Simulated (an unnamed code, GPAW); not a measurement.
# Optical response of a layer of BiAsP2 (model structure), part 2 of 2

Wanted: the polarisability per area and the absorbance of a BiAsP2 (model structure) sheet. The cell was made here by substitution or stacking, whether or not such a phase is known. The cell is first relaxed with the unnamed code.

GPAW 26.7.0; DFT, LDA, plane-wave PAW (GPAW data sets), scalar-relativistic, RPA, optical limit.

So far: The structure; Relaxation.

### 3. Ground state

The self-consistent density comes first; it also tells whether there is a gap, which decides the occupations and the need for a Drude term.

This step: DFT, LDA, plane-wave PAW (GPAW data sets), scalar-relativistic, ground state (GPAW 26.7.0).

The cell differs from the one that the last finished run ended in (c 28.848 → 18.386 Å).

Input file gs.py:

```python
from ase import Atoms
from ase.dft.bandgap import bandgap
from gpaw import GPAW, PW, FermiDirac

atoms = Atoms(['Bi', 'As', 'P', 'P'],
              cell=[[4.245141605100, 0.000000000000, 0.000000000000],
                    [0.000000000000, 3.746385666100, 0.000000000000],
                    [0.000000000000, 0.000000000000, 18.386144490000]],
              scaled_positions=[[0.619805693700, 0.500000000000, 0.573224780800],
                                [0.476657399200, 0.500000000000, 0.427144286800],
                                [0.041723513100, 1.000000000000, 0.543536850300],
                                [0.116498604000, 0.000000000000, 0.426775219200]],
              pbc=[True, True, False])
atoms.calc = GPAW(mode=PW(400), xc='LDA', kpts={'size': (5, 6, 1), 'gamma': True},
                  occupations=FermiDirac(0.05), maxiter=150, txt='gs.txt')
print('energy (eV)', atoms.get_potential_energy())
print('Fermi level (eV)', atoms.calc.get_fermi_level())
print('valence electrons', atoms.calc.get_number_of_electrons())
print('gap (eV)', bandgap(atoms.calc, output=None)[0])
print('direct gap (eV)', bandgap(atoms.calc, direct=True, output=None)[0])
atoms.calc.write('gs.gpw')
```

Run with:

```sh
OMP_NUM_THREADS=1 python gs.py
```

Numbers of over 12 decimals in the logs are rounded to 6 here.

The program printed:

```text
__  _  _
 | _ |_)|_||  |
 |__||  | ||/\| - 26.7.0

Versions:
  Python: 3.12.14
  ASE:    3.29.0
  Numpy:  2.5.5
  Scipy:  1.18.1
  Libxc:  7.0.0

Input parameters:
  mode=PW(ecut=400.0),
  kpts=MonkhorstPack(size=(5, 6, 1), gamma=True),
  maxiter=150,
  occupations=Occupations(name='fermi-dirac', width=0.05, fixmagmom=False),
  xc=XC(name='LDA')

Diagonalizing LCAO Hamiltonian
Converting LCAO to pw mode
   .---------.
  /|         |
 * |         |
 | |         |
 | |         |
 | |         |
 | |         |
 | |         |
 | |         |
 | |         |
 | |         |
 | |    Bi   |
 P |         |
 | |         |
 | |   As    |
 |P|         |
 | |         |
 | |         |
 | |         |
 | |         |
 | |         |
 | |         |
 | |         |
 | .---------.
 |/         /
 *---------*

Atoms  # Å, Bohr magnetons
|   | symbol |        x |        y |         z |    initial magnetic moments |
| 0 |     Bi | 2.631163 | 1.873193 | 10.539394 | ( 0.0000,  0.0000,  0.0000) |
| 1 |     As | 2.023478 | 1.873193 |  7.853537 | ( 0.0000,  0.0000,  0.0000) |
| 2 |      P | 0.177122 | 3.746386 |  9.993547 | ( 0.0000,  0.0000,  0.0000) |
| 3 |      P | 0.494553 | 0.000000 |  7.846751 | ( 0.0000,  0.0000,  0.0000) |

Unit cell  # Å
| periodic |        x |        y |         z |   lengths |    angles |
|      yes | 4.245142 | 0.000000 |  0.000000 |  4.245142 | 90.000000 |
|      yes | 0.000000 | 3.746386 |  0.000000 |  3.746386 | 90.000000 |
|       no | 0.000000 | 0.000000 | 18.386144 | 18.386144 | 90.000000 |

Number of symmetries: 2
Symmetry operations  # r_c * U_cc + t_c -> r_c
|   | kind |            matrix            |
| 0 |  E   |  1, 0, 0,  0, 1, 0,  0, 0, 1 |
| 1 |  σ   |  1, 0, 0,  0,-1, 0,  0, 0, 1 |

BZ-sampling:
  Number of BZ points: 30
  Number of IBZ points: 12

  Monkhorst-Pack size: [5, 6, 1]
  Monkhorst-Pack shift: [0.0, 0.083333, 0.0]

K-points  # in reciprocal-cell coordinates
|     |                                coordinates |     weight |
|   0 | (  0.00000000,   0.00000000,   0.00000000) | 0.03333333 |
|   1 | (  0.00000000,   0.16666667,   0.00000000) | 0.06666667 |
|   2 | (  0.00000000,   0.33333333,   0.00000000) | 0.06666667 |
|   3 | (  0.00000000,   0.50000000,   0.00000000) | 0.03333333 |
|   4 | (  0.20000000,   0.00000000,   0.00000000) | 0.06666667 |
|   5 | (  0.20000000,   0.16666667,   0.00000000) | 0.13333333 |
|   6 | (  0.20000000,   0.33333333,   0.00000000) | 0.13333333 |
|   7 | (  0.20000000,   0.50000000,   0.00000000) | 0.06666667 |
|   8 | (  0.40000000,   0.00000000,   0.00000000) | 0.06666667 |
|   9 | (  0.40000000,   0.16666667,   0.00000000) | 0.13333333 |
| ... |                                            |            |
|  11 | (  0.40000000,   0.50000000,   0.00000000) | 0.06666667 |

Plane wave coefficients: 5352
Cutoff: 400.0 eV

Spin-components: 1 (collinear spins)
Bands:           21
Projectors:      21
Spin-degeneracy: 2
Datatype:        complex128

Parallelization:
  kpt:    1
  domain: 1
  band:   1

Density:
  Valence electrons: 30.0
  Components: 1
  Grid points: [20 18 90]
  Charge: 0.0  # |e|

Potential:
  Grid points: [20 18 90]

species:
  Bi:
    name:    Bismuth
    id:
    Z:       83.0
    valence: 15
    core:    68
    charge:  0.0  # [|e|]
    compensation charges:
      type: gauss
      rc: 0.38  # [Å]
      lmax: 2
    cutoffs:
      filter: 2.23  # [Å]
      core: 2.33  # [Å]
    projectors
    | kind |    occ | energy [eV] | rcut [Å] |
    |   6s |  2.000 |     -14.665 |    1.286 |
    |   6p |  3.000 |      -4.777 |    1.275 |
    |   5d | 10.000 |     -27.225 |    1.349 |
    |    s |        |      12.546 |    1.286 |
    |    p |        |      22.434 |    1.275 |
    |    d |        |      -0.013 |    1.349 |

    Using partial waves for Bi as LCAO basis

  As:
    name:    Arsenic
    id:
    Z:       33.0
    valence: 5
    core:    28
    charge:  0.0  # [|e|]
    compensation charges:
      type: gauss
      rc: 0.33  # [Å]
      lmax: 2
    cutoffs:
      filter: 1.87  # [Å]
      core: 2.96  # [Å]
    projectors
    | kind |    occ | energy [eV] | rcut [Å] |
    |   4s |  2.000 |     -14.691 |    1.058 |
    |   4p |  3.000 |      -5.342 |    1.058 |
    |    s |        |      12.520 |    1.058 |
    |    p |        |      21.869 |    1.058 |
    |    d |        |       0.000 |    1.058 |

    Using partial waves for As as LCAO basis

  P:
    name:    Phosphorus
    id:
    Z:       15.0
    valence: 5
    core:    10
    charge:  0.0  # [|e|]
    compensation charges:
      type: gauss
      rc: 0.30  # [Å]
      lmax: 2
    cutoffs:
      filter: 1.69  # [Å]
      core: 1.81  # [Å]
    projectors
    | kind |    occ | energy [eV] | rcut [Å] |
    |   3s |  2.000 |     -14.015 |    0.953 |
    |   3p |  3.000 |      -5.596 |    0.953 |
    |    s |        |      13.197 |    0.953 |
    |    p |        |      21.615 |    0.953 |
    |    d |        |       0.000 |    0.953 |

    Using partial waves for P as LCAO basis

Reference energy: -664503.467113  # eV

eigensolver:
  PPCG
  Converge bands: occupied
  niter=2

density mixing:
  MSR1-Mixer
  Pratt-step length: 0.05
  Maximum mixing coefficient: 0.75
  Old densities: 10
  SVD Regularization: 0.005
  Good broyden scale: 1.0
  Trust region scale: 1.0
  Backstep threshold: 4.0
  History deletion threshold: 6.0
  Fourier metric: weight=20.0, sigma=0.015

occupation numbers:
  Fermi-Dirac:
    width: 0.0500  # eV

poisson solver:
  ecut: 3200.0  # eV

xc functional:
  name: None

convergence criteria:
- Maximum [total energy] change in last 3 cyles: 0.0005 eV / valence electron
- Maximum integral of absolute [dens]ity change: 0.0001 electrons / valence electron
- Maximum integral of absolute [eigenst]ate change: 4e-08 eV^2 / valence electron
maximum number of iterations: 150

SCF iterations
|iter     |      energy | eigst |  dens |
|iter:   1||  -22.229639 | -0.08 |       |
|iter:   2||  -22.161938 | -1.65 | -1.16 |
|iter:   3||  -22.140218 | -1.96 | -1.21 |
|iter:   4||  -21.913649 | -2.12 | -1.41 |
|iter:   5||  -21.882123 | -2.89 | -1.75 |
|iter:   6||  -21.879229 | -3.73 | -2.20 |
|iter:   7||  -21.879315c| -4.52 | -2.89 |
|iter:   8||  -21.879321c| -5.33 | -3.45 |
|iter:   9||  -21.879325c| -6.05 | -3.89 |
|iter:  10||  -21.879327c| -6.58 | -4.44c|
|iter:  11||  -21.879327c| -7.35 | -4.87c|
|iter:  12||  -21.879327c| -7.52c| -5.13c|

Converged in 12 steps
Energy contributions relative to reference atoms: (reference = -664503.467113)

Energy contributions:
  Kinetic:          39.345554
  Coulomb:         -37.095817
  Zero:             -1.425969
  External:          0.000000
  Xc:              -22.702660
  Entropy:          -0.000871
  Spinorbit:         0.000000
  ----------------------------
  Free energy:     -21.879762
  Extrapolated:    -21.879327

dipole moment: (-13.951353, -0.008717, 0.107492)  # |e|*Ang

Fermi level: -0.630
Eigenvalues  # (at kpt = [0.000, 0.000, 0.000])
| band index |      eig [eV] | occ [0-2] |
|          0 |       -24.024 |     2.000 |
|        ... |               |           |
|          7 |        -9.993 |     2.000 |
|          8 |        -6.654 |     2.000 |
|          9 |        -5.436 |     2.000 |
|         10 |        -5.070 |     2.000 |
|         11 |        -4.706 |     2.000 |
|         12 |        -2.800 |     2.000 |
|         13 |        -2.482 |     2.000 |
|         14 |        -1.626 |     2.000 |
|         15 |        -0.425 |     0.033 |
|         16 |         0.302 |     0.000 |
|         17 |         2.039 |     0.000 |
|         18 |         2.509 |     0.000 |
|         19 |         2.573 |     0.000 |
|         20 |         3.385 |     0.000 |

Gap: 0.427 eV
Transition (v -> c):
  (s=0, k=8, n=14, [0.40, 0.00, 0.00]) -> (s=0, k=0, n=15, [0.00, 0.00, 0.00])
Direct/indirect transitions are different
Direct gap: 0.557 eV
Transition at: (s=0, k=8, n=14, [0.40, 0.00, 0.00])
vacuum-level: 3.368  # V

--- standard output ---
energy (eV) -21.879327
Fermi level (eV) -0.629550
valence electrons 30.0
gap (eV) 0.426607
direct gap (eV) 0.556951
```

Read-outs, printed or worked out from the files:

```
energy                 : -21.88 eV
Fermi energy           : -0.6295 eV
gap on the k-mesh      : 0.4266 eV
direct gap on the mesh : 0.5570 eV
electrons              : 30
```

There is a gap, 0.43 eV on this mesh (points off the mesh can give less), so no carriers' term is needed.

### 4. Bands for the response

At the fixed density, many empty bands are solved on the mesh of the response, since the spectrum sums over them.

This step: DFT, LDA, plane-wave PAW (GPAW data sets), scalar-relativistic, bands at fixed density (GPAW 26.7.0).

Input file nscf.py:

```python
from ase.dft.bandgap import bandgap
from gpaw import GPAW, FermiDirac

calc = GPAW('gs.gpw').fixed_density(kpts={'size': (16, 18, 1), 'gamma': True}, nbands=69, convergence={'bands': 63},
                                    occupations=FermiDirac(0.001), txt='nscf.txt')
print('gap (eV)', bandgap(calc, output=None)[0])
print('direct gap (eV)', bandgap(calc, direct=True, output=None)[0])
print('top band over the Fermi level (eV)', min(calc.get_eigenvalues(kpt=k)[62] for k in range(len(calc.get_ibz_k_points()))) - calc.get_fermi_level())
calc.write('full.gpw', mode='all')
```

Run with:

```sh
OMP_NUM_THREADS=1 python nscf.py
```

The program printed:

```text
Diagonalizing LCAO Hamiltonian
Converting LCAO to pw mode
convergence criteria:
- Maximum integral of absolute [eigenst]ate change: 4e-08 eV^2 / valence electron
maximum number of iterations: 150

SCF iterations
|iter     |      energy | eigst |  dens |
|iter:   1||             | +3.48 |       |
|iter:   2||             | +2.12 |       |
|iter:   3||             | +1.04 |       |
|iter:   4||             | -0.16 |       |
|iter:   5||             | -1.03 |       |
|iter:   6||             | -1.74 |       |
|iter:   7||             | -2.31 |       |
|iter:   8||             | -2.88 |       |
|iter:   9||             | -3.41 |       |
|iter:  10||             | -3.96 |       |
|iter:  11||             | -4.47 |       |
|iter:  12||             | -4.99 |       |
|iter:  13||             | -5.45 |       |
|iter:  14||             | -5.91 |       |
|iter:  15||             | -6.29 |       |
|iter:  16||             | -6.65 |       |
|iter:  17||             | -6.93 |       |
|iter:  18||             | -7.15 |       |
|iter:  19||             | -7.35 |       |
|iter:  20||             | -7.55c|       |
SCF steps: 20
  __  _  _
 | _ |_)|_||  |
 |__||  | ||/\| - 26.7.0

Versions:
  Python: 3.12.14
  ASE:    3.29.0
  Numpy:  2.5.5
  Scipy:  1.18.1
  Libxc:  7.0.0

Input parameters:
  mode=PW(ecut=400.0),
  convergence={'bands': 63},
  gpts=array([20, 18, 90]),
  kpts=MonkhorstPack(size=(16, 18, 1), gamma=True),
  maxiter=150,
  nbands=69,
  occupations=Occupations(name='fermi-dirac', width=0.001, fixmagmom=False),
  parallel={},
  xc=XC(name='LDA')

--- standard output ---
gap (eV) 0.305181
direct gap (eV) 0.321215
top band over the Fermi level (eV) 16.395556
```

This step gave:

| Item | Value |
| --- | --- |
| gap on the k-mesh | 0.3052 eV |
| direct gap on the mesh | 0.3212 eV |

### 5. Dielectric function, RPA

Transitions between filled and empty bands, summed over the zone, give the optical response, so mesh, band count and broadening shape it.

The induced potential is part of this response.

This step: DFT, LDA, plane-wave PAW (GPAW data sets), scalar-relativistic, RPA, optical limit (GPAW 26.7.0).

Input file df.py:

```python
from gpaw.response.df import DielectricFunction

df = DielectricFunction('full.gpw', frequencies={'type': 'nonlinear', 'domega0': 0.03, 'omega2': 8},
                        ecut=80,
                        eta=0.05,
                        nbands=63,
                        truncation='2D',
                        txt='df.txt')
for direction in ['x', 'y', 'z']:
    df.get_polarizability(xc='RPA', direction=direction, filename=f'df_{direction}.csv')
```

Run with:

```sh
OMP_NUM_THREADS=1 python df.py
```

The program printed:

```text
Using integrator: PointIntegrator
NonLinearFrequencyDescriptor(from 0.000 to 41.107 eV, 439 points)
Nonperiodic BCs:  [False False  True]
Using integrator: PointIntegrator
NonLinearFrequencyDescriptor(from 0.000 to 41.107 eV, 439 points)
Nonperiodic BCs:  [False False  True]

Calculating chi0 body with:
    Ground state adapter containing:
    Number of spins: 1
    Number of kpoints: 288
    Number of irreducible kpoints: 90
    Number of completely occupied states: 15
    Number of partially occupied states: 15

    Linear response parametrization:
    q_c: [0.0, 0.0, 0.0]
    Number of frequency points: 439
    Planewave cutoff: 80.0
    Number of bands: 63
    Number of planewaves: 469
    Broadening (eta): 0.05

Integrating chi0 body.

Symmetries of q_c:
    Direct symmetries (Uq -> q): 2
    Indirect symmetries (TUq -> q): 2
In total 4 allowed symmetries.

90 groups of equivalent kpoints. 68.75% reduction.

Integral kind: spectral function

Calculating chi0 optical extensions with:
    Ground state adapter containing:
    Number of spins: 1
    Number of kpoints: 288
    Number of irreducible kpoints: 90
    Number of completely occupied states: 15
    Number of partially occupied states: 15

    Linear response parametrization:
    Number of frequency points: 439
    Planewave cutoff: 80.0
    Number of bands: 63
    Number of planewaves: 469
    Broadening (eta): 0.05
Integrating chi0 head and wings.

Symmetries of q_c:
    Direct symmetries (Uq -> q): 2
    Indirect symmetries (TUq -> q): 2
In total 4 allowed symmetries.

90 groups of equivalent kpoints. 68.75% reduction.

Integral kind: spectral function wings
```

This step gave:

| Item | Value |
| --- | --- |
| static polarisability along x | 21.29 Å |

Some rows of df_x.csv (energy; Re and Im without local fields; Re and Im with them):

```text
0.000000, 23.617068, -0.000000, 21.289398, -0.000000
0.460735, 8.857683, 4.133080, 6.945031, 3.948042
0.943989, 7.652014, 7.616143, 6.550085, 7.450553
1.451455, 16.051431, 10.855660, 14.499157, 9.877706
1.984998, 6.905502, 26.314940, 10.620231, 20.344652
2.546682, -0.368863, 12.719973, 0.485641, 10.824964
3.138794, -3.146381, 10.029340, -1.990259, 10.324847
3.763875, -3.967687, 7.178025, -3.115068, 6.806511
4.424758, -2.668618, 4.791033, -2.335866, 4.209970
5.124608, -3.202550, 3.687892, -2.786803, 3.526888
5.866977, -2.390014, 2.097744, -2.221535, 1.999223
6.655862, -2.042379, 1.767725, -1.937418, 1.653796
7.495775, -1.576039, 1.567979, -1.388293, 1.364943
8.391833, -1.678996, 1.748926, -1.190543, 1.439893
9.349861, -1.597748, 1.038232, -1.252100, 1.057499
10.376517, -1.348712, 0.617928, -1.123801, 0.651496
11.479449, -1.047287, 0.523340, -0.824780, 0.517302
12.667487, -0.944199, 0.319519, -0.788127, 0.437884
13.950874, -0.753634, 0.242206, -0.665115, 0.321634
15.341572, -0.658857, 0.174743, -0.583752, 0.242769
```

The absorbance of the free sheet has structure finer than the step of the table below, so its rows give means over 0.5 eV, whole bins alone (the curve runs from 0 to 16.3 eV). Peaks (eV: height): E ∥ x 0.34: 4.97, 0.91: 4.89, 2.06: 21.6, 2.70: 17.8, 3.14: 17.0, 3.68: 15.6; E ∥ y 0.91: 9.27, 1.11: 8.09, 2.02: 23.2, 2.51: 18.9, 3.14: 18.2, 4.29: 15.4, 5.03: 14.4.

Sum at mesh points, not converged in k; values under the direct gap are tails of Lorentzian lines. Absorbance of the free sheet against photon energy; means over each step:

| photon energy (eV) | E ∥ x (%) | E ∥ y (%) |
| --- | --- | --- |
| 0.5 | 2.32 | 0.745 |
| 1.0 | 3.26 | 6.76 |
| 1.5 | 7.50 | 9.46 |
| 2.0 | 17.6 | 21.0 |
| 2.5 | 15.5 | 16.1 |
| 3.0 | 15.5 | 15.2 |
| 3.5 | 13.9 | 13.6 |
| 4.0 | 12.3 | 13.1 |
| 4.5 | 11.7 | 13.4 |
| 5.0 | 10.4 | 12.1 |
| 5.5 | 8.79 | 10.7 |
| 6.0 | 7.23 | 7.70 |
| 6.5 | 7.12 | 7.11 |
| 7.0 | 6.24 | 7.00 |
| 7.5 | 6.04 | 6.17 |
| 8.0 | 5.87 | 6.10 |
| 8.5 | 6.63 | 5.85 |
| 9.0 | 6.26 | 4.90 |
| 9.5 | 5.40 | 4.01 |
| 10.0 | 4.64 | 3.36 |
| 10.5 | 4.08 | 3.02 |
| 11.0 | 3.65 | 2.90 |
| 11.5 | 3.66 | 2.67 |
| 12.0 | 3.85 | 2.33 |
| 12.5 | 3.51 | 2.30 |
| 13.0 | 3.20 | 2.25 |
| 13.5 | 3.02 | 2.16 |
| 14.0 | 2.86 | 1.91 |
| 14.5 | 2.60 | 1.89 |
| 15.0 | 2.37 | 1.77 |
| 15.5 | 2.21 | 1.57 |
| 16.0 | 2.33 | 1.63 |

The Im polarisability per area has structure finer than the step of the table below, so its rows give means over 0.5 eV, whole bins alone (the curve runs from 0 to 16.3 eV). Peaks (eV: height): E ∥ x 0.34: 24.5, 0.75: 9.70, 2.06: 21.4, 2.47: 12.9; E ∥ y 0.81: 18.8, 1.11: 12.5, 1.84: 25.5, 2.51: 14.8.

Sum at mesh points, not converged in k; values under the direct gap are tails of Lorentzian lines. Table of Im polarisability per area by photon energy; means over each step:

| photon energy (eV) | E ∥ x (Å) | E ∥ y (Å) | E ∥ z (Å) |
| --- | --- | --- | --- |
| 0.5 | 8.80 | 1.87 | 5.7e-4 |
| 1.0 | 5.63 | 11.9 | 0.00119 |
| 1.5 | 8.46 | 11.0 | 0.00450 |
| 2.0 | 17.1 | 21.5 | 0.00619 |
| 2.5 | 11.6 | 12.2 | 0.00794 |
| 3.0 | 9.72 | 9.48 | 0.0104 |
| 3.5 | 7.29 | 7.16 | 0.0124 |
| 4.0 | 5.61 | 5.98 | 0.0230 |
| 4.5 | 4.64 | 5.49 | 0.0590 |
| 5.0 | 3.67 | 4.38 | 0.0526 |
| 5.5 | 2.78 | 3.44 | 0.0478 |
| 6.0 | 2.04 | 2.20 | 0.0543 |
| 6.5 | 1.86 | 1.86 | 0.0640 |
| 7.0 | 1.50 | 1.70 | 0.0548 |
| 7.5 | 1.35 | 1.38 | 0.0692 |
| 8.0 | 1.23 | 1.28 | 0.0761 |
| 8.5 | 1.32 | 1.15 | 0.120 |
| 9.0 | 1.17 | 0.905 | 0.153 |
| 9.5 | 0.948 | 0.693 | 0.152 |
| 10.0 | 0.768 | 0.548 | 0.135 |
| 10.5 | 0.637 | 0.466 | 0.145 |
| 11.0 | 0.542 | 0.427 | 0.132 |
| 11.5 | 0.519 | 0.376 | 0.173 |
| 12.0 | 0.524 | 0.313 | 0.234 |
| 12.5 | 0.458 | 0.296 | 0.228 |
| 13.0 | 0.401 | 0.278 | 0.246 |
| 13.5 | 0.363 | 0.257 | 0.248 |
| 14.0 | 0.331 | 0.218 | 0.251 |
| 14.5 | 0.290 | 0.209 | 0.326 |
| 15.0 | 0.254 | 0.189 | 0.458 |
| 15.5 | 0.229 | 0.162 | 0.552 |
| 16.0 | 0.234 | 0.163 | 0.589 |

### 6. Results

| Item | Value |
| --- | --- |
| static polarisability along x | 21.3 Å |

What this shows: At this level (LDA, RPA) the BiAsP2 sheet has a static in-plane polarisability of 21.29 Å and absorbs 16.4 % of green light at normal incidence (E ∥ x). On the mesh the gap is 0.31 eV and the least direct gap 0.32 eV. Excitons and phonon-assisted transitions are missing; LDA gaps are as a rule too small, which pulls the onset down and the polarisability up, while the missing spin-orbit coupling works the other way with such heavy atoms. Spin-orbit coupling is left out although heavy atoms are present. The curves end at 16 eV, about where the summed bands run out. GPAW gives the polarisability directly, with the Coulomb interaction cut off across the sheet. The sum runs over mesh points 0.09 Å⁻¹ apart with no interpolation, so peaks are partly noise of the mesh; over so small a direct gap single mesh points weigh heavily, so ε∞, n and their changes from run to run can be far off. Besides steps told in other documents, this task had 1 step that ran out of time; those not told in a step above aren't shown.

[Machine, clock and banner lines and Python warnings are left out of the logs.]

[Logs are printed without paths, hosts, clocks, repeated set-up lines and the standing remarks that a program may print on its own settings, such as how far it seeks lower states.]

[Hosts, paths, dates, database ids (printed as entryN), source tags and the programs' standing remarks are cut or masked in the printed files.]
